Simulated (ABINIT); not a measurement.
# Beyond one shot: CaF2 (Fluorite), part 3 of 3

Wanted: G0W0 and self-consistent gaps of CaF2 (Fluorite), with the cost of the cycles.

ABINIT 10.8.3; LDA and many-body steps on it, plane waves. Known limits of the many-body steps: not at the basis limit; coarse k mesh.

So far. Step 11 (Self-consistent COHSEX, cycle 3): Against the cycle before, the gap moves by +0.077 eV.

## 13. Screening, 4×4×4 mesh, 28 bands, screening to 87.1 eV

This step: RPA screening on LDA from quasiparticle energies and orbitals, plane waves, norm-conserving pseudopotentials.

File run.abi:

```
acell 3*1.0 Angstrom
rprim 
  0.000000000000 2.731000000000 2.731000000000
  2.731000000000 0.000000000000 2.731000000000
  2.731000000000 2.731000000000 -0.000000000000
ntypat 2
znucl 20 9
natom 3
typat 1 2 2
xred 
  0.000000000000 0.000000000000 0.000000000000
  0.250000000000 0.250000000000 0.250000000000
  0.750000000000 0.750000000000 0.750000000000
pp_dirpath "pseudos"
pseudos "Ca.upf, F.upf"
ecut 36
ngkpt 4 4 4
nshiftk 1
shiftk 0 0 0
kptopt 1
chksymbreak 0
istwfk *1
occopt 1
irdwfk 1
optdriver 3
nband 28
ecuteps 3.2
inclvkb 2
awtr 1
symchi 1
gwcalctyp 27
nfreqre 1
nfreqim 0
irdqps 1
nqptdm 7
qptdm 
  0.2500000000 0.0000000000 0.0000000000
  0.5000000000 0.0000000000 0.0000000000
  0.2500000000 0.2500000000 0.0000000000
  0.5000000000 0.2500000000 0.0000000000
  -0.2500000000 0.2500000000 0.0000000000
  0.5000000000 0.5000000000 0.0000000000
  -0.2500000000 0.5000000000 0.2500000000
indata_prefix "in"
outdata_prefix "out"
tmpdata_prefix "tmp"
```

File mrgscr.stdin:

```
2
merged
q0_SCR
out_SCR
1
```

Run with:

```console
$ OMP_NUM_THREADS=1 mpirun -n 4 abinit run.abi > log; mrgscr < mrgscr.stdin
```

Numbers of over 12 decimals in the logs are rounded to 6 here.

The log of the run:

```text
.Version 10.8.3 of ABINIT. v10.8.2 released Aug 2026.

 Symmetries : space group Fm -3 m (#225); Bravais cF (face-center cubic)
[... echo of the input left out ...]
== DATASET  1 ==================================================================
-   mpi_nproc: 4, omp_nthreads: 1 (-1 if OMP is not activated)

--- !DatasetInfo
iteration_state: {dtset: 1, }
dimensions: {natom: 3, nkpt: 8, mband: 28, nsppol: 1, nspinor: 1, nspden: 1, mpw: 2874, }
cutoff_energies: {ecut:  36.0, pawecutdg:  -1.0, }
[...]
q-point number  1        q = ( 0.250000, 0.000000, 0.000000) [r.l.u.]
--------------------------------------------------------------------------------
[... chi0 elements left out ...]
  Average fulfillment of the sum rule on Im[epsilon] for q-point    2 :     47.89  [%]

--------------------------------------------------------------------------------
  q-point number  2        q = ( 0.500000, 0.000000, 0.000000) [r.l.u.]
--------------------------------------------------------------------------------
[... chi0 elements left out ...]
  Average fulfillment of the sum rule on Im[epsilon] for q-point    3 :     38.08  [%]

 [... 5 further q-points ...]
```

Run time: 6.9 s. Hardware: 4 MPI ranks of Arm Neoverse N1, shared host; peak memory 0.42 GiB.

This step gave:

```
plasma frequency                    : 28.50 eV
plane waves in the screening matrix : 65
```

This screening reads the quasiparticle levels of the cycle before.

## 14. Self-consistent COHSEX, cycle 4

This step: self-consistent COHSEX on LDA, plane waves, norm-conserving pseudopotentials.

run.abi, as its differences from that of step 13:

```diff
@@ -24,14 +24,10 @@
 irdwfk 1
-optdriver 3
+optdriver 4
 nband 28
-ecuteps 3.2
-inclvkb 2
-awtr 1
-symchi 1
 gwcalctyp 27
-nfreqre 1
-nfreqim 0
-irdqps 1
-nqptdm 7
-qptdm 
+ecutsigx 36
+symsigma 0
+nkptgw 8
+kptgw 
+  0.0000000000 0.0000000000 0.0000000000
   0.2500000000 0.0000000000 0.0000000000
@@ -43,2 +39,14 @@
   -0.2500000000 0.5000000000 0.2500000000
+bdgw 
+  7 18
+  7 18
+  7 18
+  7 18
+  7 18
+  7 18
+  7 18
+  7 18
+ecuteps 3.2
+irdscr 1
+irdqps 1
 indata_prefix "in"
```

Run with:

```console
$ OMP_NUM_THREADS=1 mpirun -n 4 abinit run.abi > log
```

The log of the run:

```text
.Version 10.8.3 of ABINIT. v10.8.2 released Aug 2026.

 Symmetries : space group Fm -3 m (#225); Bravais cF (face-center cubic)
[... echo of the input left out ...]
== DATASET  1 ==================================================================
-   mpi_nproc: 4, omp_nthreads: 1 (-1 if OMP is not activated)

--- !DatasetInfo
iteration_state: {dtset: 1, }
dimensions: {natom: 3, nkpt: 8, mband: 28, nsppol: 1, nspinor: 1, nspden: 1, mpw: 2874, }
cutoff_energies: {ecut:  36.0, pawecutdg:  -1.0, }
[...]
.  kptgw no:  3; Maximum DeltaE = (  -0.001  -0.000) for band index:  7
[...]
.  kptgw no:  7; Maximum DeltaE = (  -0.000  -0.000) for band index: 12
.  kptgw no:  8; Maximum DeltaE = (  -0.001  -0.000) for band index:  7

== END DATASET(S) ==============================================================
================================================================================

 -outvars: echo values of variables after computation  --------
           etotal      0.0000000000E+00
            nband          28
             nkpt           8
          spgroup         225
 [... the other variables as echoed above ...]

 Calculation completed.
```

The job ended after 58 s (4 MPI ranks; peak memory 0.89 GiB).

Numbers from this step:

| Quantity | Value |
| --- | --- |
| quasiparticle gap on the mesh | 12.93 eV |
| gap of the density functional on the mesh | 6.948 eV |
| k of the valence top | 0.5, 0.5, 0 |
| k of the conduction bottom | 0, 0, 0 |
| least direct quasiparticle gap on the computed points | 13.25 eV |

Against the cycle before, the gap moves by +0.007 eV.

## 15. Side by side

Times are wall times on 4 MPI ranks of Arm Neoverse N1, shared host, good to a factor of about two. A run's time includes the screening step that it read.

```
                            run   mesh  bands  screening cutoff (eV)  DFT gap (eV)  gap on the mesh (eV)  direct (eV)  ε∞ used  time
                           G0W0  4×4×4     28                   87.1         6.948                11.026       11.317     2.20  13 s
self-consistent COHSEX, cycle 1  4×4×4     28                   87.1         6.948                11.942       12.250     2.20  66 s
self-consistent COHSEX, cycle 2  4×4×4     28                   87.1         6.948                12.843       13.162     1.86  69 s
self-consistent COHSEX, cycle 3  4×4×4     28                   87.1         6.948                12.920       13.243     1.82  69 s
self-consistent COHSEX, cycle 4  4×4×4     28                   87.1         6.948                12.927       13.249     1.82  69 s
```

## 16. What came out

```json
{"G0W0": "11.026 eV", "self-consistent COHSEX, cycle 1": "11.942 eV", "self-consistent COHSEX, cycle 2": "12.843 eV", "self-consistent COHSEX, cycle 3": "12.920 eV", "self-consistent COHSEX, cycle 4": "12.927 eV", "known limits": "not at the basis limit; coarse k mesh"}
```

What this shows: Only the bands that the input lists are updated; the others, empty or deep, keep the functional's energies or take a rigid shift. Self-consistent COHSEX ends at 12.93 eV, +1.90 eV from G0W0, after 4 cycles that took 4.4 min beside the first screening; the last moved the gap by 0.007 eV. Bands and cutoff are finite, so the gap is not at the basis limit. The miss can reach some tenths of an eV and take either sign; the mesh is an error of its own. The 4×4×4 mesh is coarse for this cell, which bears on the long-range parts of exchange and screening. In the updated screening the q = 0 part is built from Kohn-Sham bands under a rigid shift, the other q from the quasiparticle levels.

[Paths, hosts, dates, memory and timing lines, banners, echoed tables and standing remarks are left out of the program output.]

[Logs are printed without paths, hosts, clocks, repeated set-up lines and the standing remarks that a program may print on its own settings, such as how far it seeks lower states.]

[Runs of the session that timed out or met a known fault of the program may be left out.]

[Hosts, paths, dates, database ids (printed as entryN), source tags and the programs' standing remarks are cut or masked in the printed files.]

[G0W0 gaps are taken among the corrected bands and points alone; a level outside them can change the order at an edge.]

[Where the unnamed code stands beside ABINIT at settings called matched, ABINIT's density can come from a denser mesh and the files from another edition; pairs whose starting gaps differed by over 0.03 eV were left out, so agreement reads better than it is.]
